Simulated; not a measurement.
## Bands by layer and vacuum level of trilayer T-ZrS2

How far below the vacuum do the levels of trilayer T-ZrS2 lie, and where along the normal do they sit?

Main program and level: unnamed code; DFT, LDA, plane-wave PAW, default files, scalar-relativistic.

Report form: the programs' logs are mostly left out.

## Step 1: Set-up

It takes space group P-3m1 (No. 164, trigonal). Conventional cell: a = 3.630 Å, b = 3.630 Å, c = 5.850 Å, α = 90.00°, β = 90.00°, γ = 120.00°. Nearest to Zr lie 6 S at 2.55 Å. Nearest to S lie 3 Zr at 2.55 Å. Farther neighbours and most contacts between anions are not listed.

## Step 2: The crystal that the slab is cut from

The crystal itself, as given and without relaxation, is the reference for what the surface changes.

File input.yaml:

```yaml
crystal:
  lattice:
    - [3.6299990406, 0.0, 0.0]
    - [-1.8149995203, 3.1436713848, 0.0]
    - [0.0, 0.0, 5.85]
  atoms:
    - { symbol: Zr, position: [0.0, 0.0, 0.0] }
    - { symbol: S, position: [0.6666666667, 0.3333333333, 0.7508] }
    - { symbol: S, position: [0.3333333333, 0.6666666667, 0.2492] }
kpoints:
  mp_grid: { grid: [12, 12, 6] }
scf:
  occupations: { method: fermi_dirac, width: 0.02 }
  n_extra_bands: 12
hamiltonian:
  xc: lda
  pseudopotentials: { kind: paw }
output:
  forces: true
  stress: true
  efg: { contact_densities: true }
  dos:
    projected: true
    de: 0.05
    e_range: [-30, 12]
    nscf_kmesh: { grid: [12, 12, 8] }
```

The run is started by

```console
$ dft run input.yaml --threads 4 --pin off --max-ram 12288MiB --backend cpu --events-out ev --progress --plain --runs-dir out
```

Elapsed: 3.5 s, on 4 threads of Intel Xeon Platinum 8488C (Sapphire Rapids), shared host; peak memory 0.61 GiB.

Numbers from this step:

| Quantity | Value |
| --- | --- |
| free energy | -5821.2557 eV |
| Fermi energy | 7.512 eV |
| symmetry operations | 12 |
| pressure | -2.590 GPa |
| gap on the k-mesh | 0.6754 eV |
| zero of energy | valence-band maximum |
| share of occupied states in no projected shell | 0.006 of the occupied states in the window |

Recipe: projected DOS times atomic cross section and asymmetry factor (linear light, 30° from the polarisation), occupied states only, Fermi edge at 300 K, a Lorentzian width of 0.1 eV growing by 0.03 eV per eV of binding energy, and a resolution of 0.45 eV. Curves are cut 10 eV under the photon energy, above any shell that the free atom's threshold puts out of reach, or at the lower edge of the window: 10.4 eV at 21.2 eV, 28.6 eV at 100 eV, 28.6 eV at 1486.7 eV, 28.6 eV at 5950 eV and 28.6 eV at 8047.8 eV. Matrix elements of the solid and inelastic losses aren't modelled, nor non-dipole terms, which matter above 3 keV.

How the area divides among the shells (%):

| shell | 21.2 eV | 100 eV | 1486.7 eV | 5950 eV | 8047.8 eV |
| --- | --- | --- | --- | --- | --- |
| Zr 5s | 0.0 | 0.5 | 0.7 | 1.6 | 2.0 |
| Zr 4p | 0.0 | 9.6 | 64.6 | 71.2 | 70.1 |
| Zr 4d | 45.7 | 1.5 | 6.6 | 1.7 | 1.2 |
| S 3s | 0.0 | 25.8 | 18.6 | 22.9 | 24.6 |
| S 3p | 54.1 | 62.6 | 9.4 | 2.6 | 2.0 |

Cross sections used, in Mb an electron:

| shell | 21.2 eV | 100 eV | 1486.7 eV | 5950 eV | 8047.8 eV |
| --- | --- | --- | --- | --- | --- |
| Zr 5s | 0.033 | 0.016 | 2.2e-4 | 1.5e-5 | 7.7e-6 |
| Zr 4p | - | 0.067 | 0.0024 | 8.2e-5 | 3.5e-5 |
| Zr 4d | 5.5 | 0.029 | 5.6e-4 | 4.9e-6 | 1.5e-6 |
| S 3s | - | 0.12 | 9.8e-4 | 3.4e-5 | 1.5e-5 |
| S 3p | 1.1 | 0.13 | 2.5e-4 | 2.5e-6 | 8.4e-7 |

## Step 3: Relaxation

System of this step: ZrS2. The cell holds 9 atoms: 6 S and 3 Zr. Cell: a = 3.630 Å, b = 3.630 Å, c = 29.616 Å, α = 90.0°, β = 90.0°, γ = 120.0°. It derives from ZrS2. How the cell was made: sheets cut from a layered crystal; 3 sheets. Regions: L1, 1 atom (1 S); L2, 1 atom (1 Zr); L3, 1 atom (1 S); mid, 1 atom (1 Zr); rest, 5 atoms (4 S and 1 Zr). Vacuum lies along c.

Levels and vacuum steps follow bond lengths, so the atoms are relaxed first. A dispersion term is on, which sets the spacing of the sheets. Its parameters are those fitted for PBE, a rough choice beside LDA, which binds strongly by itself.

File input.yaml:

```yaml
crystal:
  lattice:
    - [3.629999041, 0.0, 0.0]
    - [-1.81499952, 3.143671385, 0.0]
    - [0.0, 0.0, 29.61564]
  atoms:
    - { symbol: S, position: [0.333333333, 0.666666667, 0.746755431] }
    - { symbol: Zr, position: [0.0, 0.0, 0.697530764] }
    - { symbol: S, position: [0.666666667, 0.333333333, 0.648306098] }
    - { symbol: S, position: [0.333333333, 0.666666667, 0.549224666] }
    - { symbol: Zr, position: [0.0, 0.0, 0.5] }
    - { symbol: S, position: [0.666666667, 0.333333333, 0.450775334] }
    - { symbol: S, position: [0.333333333, 0.666666667, 0.351693902] }
    - { symbol: Zr, position: [0.0, 0.0, 0.302469236] }
    - { symbol: S, position: [0.666666667, 0.333333333, 0.253244569] }
kpoints:
  mp_grid: { grid: [6, 6, 1] }
scf:
  occupations: { method: fermi_dirac, width: 0.02 }
  n_extra_bands: 9
hamiltonian:
  xc: lda
  pseudopotentials: { kind: paw }
  dispersion: d3bj
output:
  forces: true
  write_potential: true
  volumetric_format: []
relax:
  f_tol: 0.03
  max_steps: 45
  cell: { fix: [c, alpha, beta] }
```

Run time: 12 s. Hardware: 4 threads; peak memory 0.89 GiB; 44 s of CPU time.

Step by step:

| step | energy less that of the first step (eV) | largest force component (eV/Å) | pressure (GPa) | volume (Å³) |
| --- | --- | --- | --- | --- |
| 1 | 0.0000 | 0.4258 | -2.80 | 337.96 |
| 2 | -0.1778 | 0.2121 | 0.86 | 314.77 |
| 3 | -0.2764 | 0.1050 | -0.27 | 323.18 |
| 4 | -0.2807 | 0.0862 | 0.16 | 323.47 |
| 5 | -0.2849 | 0.0505 | 0.08 | 324.62 |
| 6 | -0.2852 | 0.0015 | 0.00 | 324.47 |
| 7* | -0.2844 | 0.0016 | 0.00 | 324.47 |

Relaxation steps marked * repeat the geometry before them on a plane-wave basis chosen anew for their cell, so energy and pressure can jump there.

Forces are held to the 12 operations that the run works with; a distortion that breaks them can't arise in this run.

| cell as run | before | after | change |
| --- | --- | --- | --- |
| a (Å) | 3.630 | 3.557 | -2.0 % |
| b (Å) | 3.630 | 3.557 | -2.0 % |

The atoms that moved most (Å, along periodic axes as changes of fractional coordinates times the final cell, across vacuum about the mean position):

| atom | dx | dy | dz | length |
| --- | --- | --- | --- | --- |
| S1 | 0.000 | 0.000 | -0.440 | 0.440 |
| S9 | 0.000 | 0.000 | 0.440 | 0.440 |
| S3 | 0.000 | 0.000 | -0.439 | 0.439 |
| S7 | 0.000 | 0.000 | 0.439 | 0.439 |
| Zr2 | 0.000 | 0.000 | -0.437 | 0.437 |
| Zr8 | 0.000 | 0.000 | 0.437 | 0.437 |

A gap read on the k-mesh alone can miss the band edges.

Numbers from this step:

```
free energy                                                         : -17466.7371 eV
Fermi energy                                                        : 2.292 eV
pressure                                                            : -0.002618 GPa
gap on the k-mesh                                                   : 0.6465 eV
ionisation potential, upper face                                    : 6.346 eV
upper vacuum level less the lowest empty level (Kohn–Sham affinity) : 5.700 eV
ionisation potential, lower face                                    : 6.346 eV
```

The relaxation ends with a largest force component of 0.0016 eV/Å.

## Step 4: Bands by layer

This is the main run. States are solved along the surface zone's path and weighed by where they lie along the normal, since photoemission sees the top layers.

File input.yaml:

```yaml
crystal:
  lattice:
    - [3.5567890712, -3.0e-10, 0.0]
    - [-1.7783945353, 3.0802696917, 0.0]
    - [0.0, 0.0, 29.61564]
  atoms:
    - { symbol: S, position: [0.3333333333, 0.6666666667, 0.7319085573] }
    - { symbol: Zr, position: [0.0, 0.0, 0.682787764] }
    - { symbol: S, position: [0.6666666667, 0.3333333333, 0.6334956312] }
    - { symbol: S, position: [0.3333333333, 0.6666666667, 0.549201626] }
    - { symbol: Zr, position: [0.0, 0.0, 0.5] }
    - { symbol: S, position: [0.6666666667, 0.3333333333, 0.450798374] }
    - { symbol: S, position: [0.3333333333, 0.6666666667, 0.3665043688] }
    - { symbol: Zr, position: [0.0, 0.0, 0.317212236] }
    - { symbol: S, position: [0.6666666667, 0.3333333333, 0.2680914427] }
kpoints:
  mp_grid: { grid: [12, 12, 1] }
scf:
  occupations: { method: fermi_dirac, width: 0.02 }
  n_extra_bands: 11
hamiltonian:
  xc: lda
  pseudopotentials: { kind: paw }
output:
  forces: true
  write_potential: true
  volumetric_format: []
  efg: { contact_densities: true }
  dos:
    projected: true
    de: 0.05
    e_range: [-30, 12]
    method: { smearing: { sigma: 0.12, scheme: gaussian } }
  eigenstates:
    kpoints:
      - [0.33333333, 0.33333333, 0.0]
      - [0.31666667, 0.31666667, 0.0]
      - [0.3, 0.3, 0.0]
      - [0.28333333, 0.28333333, 0.0]
      - [0.26666667, 0.26666667, 0.0]
      - [0.25, 0.25, 0.0]
      # [... 40 more points ...]
      - [0.36666667, 0.26666667, 0.0]
      - [0.35, 0.3, 0.0]
    e_range: [-8.0, 6.0]
    unfold:
      supercell_matrix: [[1, 0, 0], [0, 1, 0], [0, 0, 1]]
      layers:
        axis: 3
        edges: [0.133028, 0.341859, 0.426232, 0.573768, 0.658141, 0.866971]
```

It took 13 s on 4 threads; peak memory 1.1 GiB; 48 s of CPU time.

Numbers from this step:

- free energy: -17463.5962 eV
- Fermi energy: 2.315 eV
- gap on the k-mesh: 0.6283 eV
- share of occupied states in no projected shell: 0.0062 of the occupied states in the window
- ionisation potential, upper face: 6.324 eV
- upper vacuum level less the lowest empty level (Kohn–Sham affinity): 5.696 eV
- ionisation potential, lower face: 6.324 eV

A(k,E), total over k along the path and E. Zero: valence-band maximum.

Ten even steps from '0' (0.0 eV⁻¹) to '9' (9.3 eV⁻¹), each cell a mean:
```
000011112100000111000012100000
014444320000000000124677775210
763100133210000124675321124787
544333111333333355310000000025
234555677632224520000000000342
000012222479997542100000023100
000000000001110012444333430000
000000000001110000000122100000
000000011238984221100000000000
000002443674247654322233210000
112443135531113534565544543211
665323544211111231122222355456
887887542101110124444555557888
124554466778987767766677655521
443335654432223434442223332244
976554322111111122343222223479
123322232211111222234310113431
000000000111111100000244431000
000000000000000000000000000000
000000000000000000000000000000
000000000000000000000000000000
000000000000000000000000000000
```
Columns: k along the path (Å⁻¹) from 0 to 2.79; rows upwards: E (eV) from -7.38 to 4.42.

A(k,E), top over k along the path and E. Zero: valence-band maximum.

Ten even steps from '_' (0.01 eV⁻¹) to '@' (2.38 eV⁻¹), each cell a mean:
```
________............__________......________..::..__________
..::==++++++==::____________________..::==##%%%%%%%%**::....
%%**--..____..----..__________..::==**##**==::..::--++%%@@%%
++======--::......----::::::----++**--..________________::++
::--==++++****####**--::::::==++::____________________--==::
________....::::::==##@@@@@@##++==::..____________..--..____
______________________......____..::--====--::::----________
________________________..________________........__________
________________....::**##**--......________________________
__________::------++**--..::++++++==--::..::::::..__________
____..----::..::====::......::--::--==++++========--::..____
====--::..::====--..............::____..::......::====--====
%%####%%%%##==--..______..______::----------------==##%%%%%%
..::--==------++++++**##%%%%**++++****++++**####**++====::..
++==------**##++====--::..::--==========--::::::----::::==++
**++++====--::::::..............::::::--::..........::--++**
__....................::::::............::::..____..::::..__
________________________..________________..::----::________
____________________________________________________________
____________________________________________________________
____________________________________________________________
____________________________________________________________
```
Columns: k along the path (Å⁻¹) from 0 to 2.79; rows upwards: E (eV) from -7.38 to 4.42.

A(k,E), middle over k along the path and E. Zero: valence-band maximum.

Ten even steps from '0' (0.01 eV⁻¹) to '9' (3.15 eV⁻¹), each cell a mean:
```
000001011110001100000012100000
014444320000000000124576765210
553100123210001223465321124776
543333211223332245310000000025
234554566532223520000000000342
000012223479997442100000013100
000000000001110012343322320000
000000000000110000000122100000
000000002237874221100000000000
000001332464246533222333210000
112342124531002444543333332211
554323544211111231122211344455
665566442000100024444555556566
123443567778887776655555545421
233223332332223323321122221232
974444210011111011243222223469
234432333100000133333210013432
000000000111111100001244432000
000000000000000000000000000000
000000000000000000000000000000
000000000000000000000000000000
000000000000000000000000000000
```
Columns: k along the path (Å⁻¹) from 0 to 2.79; rows upwards: E (eV) from -7.38 to 4.42.

Peaks of A(k,E) at the labelled points: for each region the eleven nearest the zero at most, each over 6 % of that point's highest, and the highest may be left out; weight and spread sum the levels within three half widths or 0.3 eV, so near peaks share levels. Peaks of the spectral function, the first 40 of 94 rows:

| point | weight on | E (eV) | A (1/eV) | weight near the peak | rms spread of levels (eV) |
| --- | --- | --- | --- | --- | --- |
| K | total | -4 | 14.6 | 5 | 0.041 |
| K | total | -3.66 | 11.11 | 4 | 0.13 |
| K | total | -3.28 | 4.323 | 1 | 0 |
| K | total | -2.26 | 10.95 | 5 | 0.096 |
| K | total | -2.12 | 11.11 | 8 | 0.167 |
| K | total | -1.94 | 10.86 | 5 | 0.1 |
| K | total | -1.48 | 4.042 | 1 | 0 |
| K | total | 2.36 | 8.155 | 3 | 0.054 |
| K | total | 2.8 | 8.232 | 4 | 0.111 |
| K | total | 3.02 | 8.701 | 6 | 0.184 |
| K | total | 3.24 | 7.854 | 4 | 0.115 |
| K | top | -3.98 | 1.272 | 0.33 | 0.04 |
| K | top | -3.66 | 3.888 | 1.244 | 0.068 |
| K | top | -3.28 | 1.024 | 0.223 | 0 |
| K | top | -2.26 | 2.72 | 1.31 | 0.095 |
| K | top | -2.12 | 2.831 | 1.849 | 0.163 |
| K | top | -1.5 | 0.546 | 0.111 | 0 |
| K | top | 2.36 | 2.336 | 0.812 | 0.047 |
| K | top | 2.82 | 1.894 | 1.153 | 0.105 |
| K | top | 3.02 | 2.914 | 1.614 | 0.164 |
| K | top | 3.24 | 1.969 | 1.215 | 0.112 |
| K | middle | -4 | 6.299 | 2.295 | 0.042 |
| K | middle | -3.28 | 1.367 | 0.361 | 0 |
| K | middle | -2.28 | 3.218 | 1.257 | 0.084 |
| K | middle | -1.96 | 3.263 | 1.112 | 0.071 |
| K | middle | -1.48 | 1.686 | 0.462 | 0 |
| K | middle | 2.3 | 2.418 | 0.988 | 0.066 |
| K | middle | 2.38 | 2.374 | 0.988 | 0.066 |
| K | middle | 2.8 | 3.334 | 1.066 | 0.072 |
| K | middle | 3.24 | 2.766 | 0.922 | 0.079 |
| Γ | total | -4.42 | 3.423 | 1 | 0 |
| Γ | total | -3.66 | 3.604 | 1 | 0 |
| Γ | total | -2.9 | 17.01 | 6 | 0.038 |
| Γ | total | -2 | 3.557 | 1 | 0 |
| Γ | total | -1.02 | 3.603 | 1 | 0 |
| Γ | total | -0.3 | 9.37 | 7 | 0.119 |
| Γ | total | -0.06 | 13.6 | 7 | 0.119 |
| Γ | total | 1.46 | 17.82 | 6 | 0.03 |
| Γ | total | 2.2 | 4.303 | 2 | 0.115 |
| Γ | total | 2.44 | 4.916 | 3 | 0.158 |

The DOS has structure finer than the step of the table below, so its rows give means over 1 eV, whole bins alone (the curve runs from -28.9 to 4.15 eV). Peaks (eV: height): total -26.8: 55.4, -11.5: 13.8, -2.8: 16.0, 3.7: 10.2; S 3p -4.4: 6.25, -3.7: 7.36, -2.8: 10.2, -1.4: 8.66; S 3s -11.5: 11.9; Zr 4d -2.8: 5.22, 1.7: 4.95, 3.4: 7.88, 3.7: 8.50; Zr 5s -12.5: 0.672, -4.4: 0.397, -3.7: 0.340, 3.7: 0.419.

* holds the states left over by the projection beside any projected weight of its own. The DOS by E, zero at the valence-band maximum; means over each step; values in states/eV/cell:

| E (eV) | total | S 3p | S 3s | Zr 4d | Zr 5s | Zr 5p* | Zr 4p |
| --- | --- | --- | --- | --- | --- | --- | --- |
| -28 | 0 | 0 | 0 | 0 | 0 | 0 | 0 |
| -27 | 17.7 | 0.292 | 0.108 | 0.0307 | 0.0319 | 0 | 17.2 |
| -26 | 0.302 | 0.00335 | 2.7e-4 | 2.5e-4 | 1.5e-4 | 0 | 0.298 |
| -25 | 0 | 0 | 0 | 0 | 0 | 0 | 0 |
| -24 | 0 | 0 | 0 | 0 | 0 | 0 | 0 |
| -23 | 0 | 0 | 0 | 0 | 0 | 0 | 0 |
| -22 | 0 | 0 | 0 | 0 | 0 | 0 | 0 |
| -21 | 0 | 0 | 0 | 0 | 0 | 0 | 0 |
| -20 | 0 | 0 | 0 | 0 | 0 | 0 | 0 |
| -19 | 0 | 0 | 0 | 0 | 0 | 0 | 0 |
| -18 | 0 | 0 | 0 | 0 | 0 | 0 | 0 |
| -17 | 0 | 0 | 0 | 0 | 0 | 0 | 0 |
| -16 | 0 | 0 | 0 | 0 | 0 | 0 | 0 |
| -15 | 0 | 0 | 0 | 0 | 0 | 0 | 0 |
| -14 | 6.0e-5 | 0 | 3.5e-5 | 0 | 2.5e-5 | 0 | 0 |
| -13 | 0.971 | 0.0149 | 0.622 | 0.0101 | 0.316 | 0.00806 | 0 |
| -12 | 7.94 | 0.109 | 6.24 | 0.952 | 0.539 | 0.104 | 0 |
| -11 | 3.09 | 0.0355 | 2.72 | 0.214 | 0.0546 | 0.0666 | 0 |
| -10 | 0 | 0 | 0 | 0 | 0 | 0 | 0 |
| -9 | 0 | 0 | 0 | 0 | 0 | 0 | 0 |
| -8 | 0 | 0 | 0 | 0 | 0 | 0 | 0 |
| -7 | 0 | 0 | 0 | 0 | 0 | 0 | 0 |
| -6 | 0 | 0 | 0 | 0 | 0 | 0 | 0 |
| -5 | 1.99 | 1.31 | 0.0292 | 0.489 | 0.150 | 0.0183 | 0 |
| -4 | 7.45 | 5.26 | 0.141 | 1.65 | 0.281 | 0.119 | 0 |
| -3 | 9.97 | 6.59 | 0.220 | 2.81 | 0.183 | 0.160 | 0 |
| -2 | 8.54 | 6.42 | 0.262 | 1.59 | 0.0759 | 0.201 | 0 |
| -1 | 7.11 | 6.10 | 0.0867 | 0.739 | 0.0217 | 0.165 | 0 |
| 0 | 0.950 | 0.857 | 0.00822 | 0.0663 | 8.1e-4 | 0.0176 | 0 |
| 1 | 3.09 | 0.704 | 0.0585 | 2.16 | 0.0490 | 0.119 | 0 |
| 2 | 4.95 | 1.08 | 0.0272 | 3.62 | 0.0302 | 0.194 | 0 |
| 3 | 6.48 | 1.29 | 0.0355 | 4.89 | 0.0524 | 0.215 | 0 |

Simulated valence spectra by photon energy, shown to 13 eV, since a deeper line would dwarf them at some energies; the 100 % can be that line's tail at the edge; this run's widths, added to any smearing of the DOS itself: Gaussian 0.1 eV, Lorentzian 0.05 eV. The intensity by binding energy, zero at the valence-band maximum; values in % of the maximum within 13 eV:

| binding energy (eV) | 21.2 eV | 100 eV | 400 eV | 1486.7 eV | 9251.7 eV |
| --- | --- | --- | --- | --- | --- |
| -1.0 | 0.182 | 0.240 | 0.189 | 0.0809 | 0.0237 |
| -0.5 | 0.321 | 0.442 | 0.336 | 0.138 | 0.0357 |
| 0.0 | 4.17 | 6.79 | 4.69 | 1.74 | 0.340 |
| 0.5 | 15.0 | 23.5 | 16.3 | 6.10 | 1.15 |
| 1.0 | 32.7 | 48.4 | 34.5 | 13.2 | 2.53 |
| 1.5 | 39.9 | 58.0 | 41.8 | 16.3 | 3.60 |
| 2.0 | 44.5 | 50.6 | 43.1 | 18.6 | 5.08 |
| 2.5 | 73.6 | 74.4 | 66.7 | 28.8 | 7.08 |
| 3.0 | 57.1 | 51.4 | 50.0 | 22.1 | 5.59 |
| 3.5 | 43.8 | 47.7 | 40.1 | 17.2 | 4.68 |
| 4.0 | 33.0 | 35.0 | 31.3 | 13.3 | 3.60 |
| 4.5 | 35.4 | 32.7 | 32.0 | 14.1 | 4.23 |
| 5.0 | 8.70 | 7.63 | 7.81 | 3.54 | 1.24 |
| 5.5 | 0.477 | 0.484 | 0.457 | 0.214 | 0.0792 |
| 6.0 | 0.241 | 0.264 | 0.246 | 0.123 | 0.0537 |
| 6.5 | 0.156 | 0.185 | 0.173 | 0.0940 | 0.0484 |
| 7.0 | 0.111 | 0.147 | 0.139 | 0.0826 | 0.0496 |
| 7.5 | 0.0846 | 0.128 | 0.122 | 0.0803 | 0.0550 |
| 8.0 | 0.0669 | 0.121 | 0.118 | 0.0852 | 0.0651 |
| 8.5 | 0.0543 | 0.125 | 0.124 | 0.0981 | 0.0818 |
| 9.0 | 0.0451 | 0.144 | 0.144 | 0.123 | 0.110 |
| 9.5 | 0.0382 | 0.187 | 0.189 | 0.172 | 0.161 |
| 10.0 | 0.0327 | 0.288 | 0.292 | 0.279 | 0.270 |
| 10.5 | - | 0.594 | 0.597 | 0.590 | 0.585 |
| 11.0 | - | 4.50 | 4.36 | 4.45 | 4.53 |
| 11.5 | - | 97.3 | 97.1 | 97.3 | 97.4 |
| 12.0 | - | 57.4 | 62.8 | 62.3 | 62.2 |
| 12.5 | - | 15.2 | 15.5 | 16.5 | 18.7 |

Maxima picked by a test of local sharpness, so broad peaks and shoulders can be missing; peaks within 0.45 eV of a curve's cut are left out. Valence peaks, by row:

| photon energy (eV) | binding energy (eV) | height (% of the maximum within 13 eV) | main shell | its share (%) |
| --- | --- | --- | --- | --- |
| 21.2 | 4.329 | 48.25 | Zr 4d | 51.73 |
| 21.2 | 3.629 | 57.7 | Zr 4d | 51.19 |
| 21.2 | 2.729 | 100 | Zr 4d | 60.39 |
| 21.2 | 1.329 | 47.59 | S 3p | 70.28 |
| 21.2 | 0.8786 | 32.51 | S 3p | 74.87 |
| 100 | 26.78 | 95.25 | Zr 4p | 91.66 |
| 100 | 11.53 | 100 | S 3s | 97.65 |
| 100 | 4.329 | 45.14 | S 3p | 93.93 |
| 100 | 3.629 | 63.58 | S 3p | 93.35 |
| 100 | 3.129 | 49.39 | S 3p | 92.6 |
| 100 | 2.679 | 83.95 | S 3p | 93.55 |
| 100 | 1.379 | 69.54 | S 3p | 97.2 |
| 100 | 0.8786 | 48.93 | S 3p | 97.97 |
| 400 | 26.78 | 531.3 | Zr 4p | 98.85 |
| 400 | 11.83 | 79.28 | S 3s | 84.49 |
| 400 | 11.53 | 100 | S 3s | 89.37 |
| 400 | 4.329 | 43.84 | S 3p | 64.08 |
| 400 | 3.629 | 53.17 | S 3p | 63.48 |
| 400 | 2.729 | 84.33 | S 3p | 56.52 |
| 400 | 1.379 | 49.7 | S 3p | 81.57 |
| 400 | 0.8786 | 34.65 | S 3p | 84.81 |
| 1487 | 26.78 | 840.6 | Zr 4p | 99.57 |
| 1487 | 11.83 | 77.64 | S 3s | 90.95 |
| 1487 | 11.53 | 100 | S 3s | 94.06 |
| 1487 | 4.329 | 19.03 | S 3p | 51.08 |
| 1487 | 3.629 | 22.82 | S 3p | 48.94 |
| 1487 | 2.729 | 36.62 | Zr 4d | 48.95 |
| 1487 | 1.379 | 19.23 | S 3p | 70.94 |
| 9252 | 26.78 | 686.4 | Zr 4p | 99.62 |
| 9252 | 11.83 | 76.63 | S 3s | 95.66 |
| 9252 | 11.48 | 100 | S 3s | 97.83 |
| 9252 | 4.329 | 5.247 | Zr 5s | 34.2 |
| 9252 | 3.629 | 6.518 | S 3s | 36.56 |
| 9252 | 3.129 | 5.832 | S 3s | 40.24 |
| 9252 | 2.679 | 7.588 | S 3s | 31.75 |
| 9252 | 1.379 | 4.049 | S 3p | 47.82 |

(Part 1 of 2 ends here.)

[Logs are printed without paths, hosts, clocks, repeated set-up lines and the standing remarks that a program may print on its own settings, such as how far it seeks lower states.]

[Hosts, paths, dates, database ids (printed as entryN), source tags and the programs' standing remarks are cut or masked in the printed files.]

[Maps of the electrostatic potential energy from the program leave out the sawtooth potential of an applied field or a dipole correction, so their vacuum need not be flat; work functions include it.]
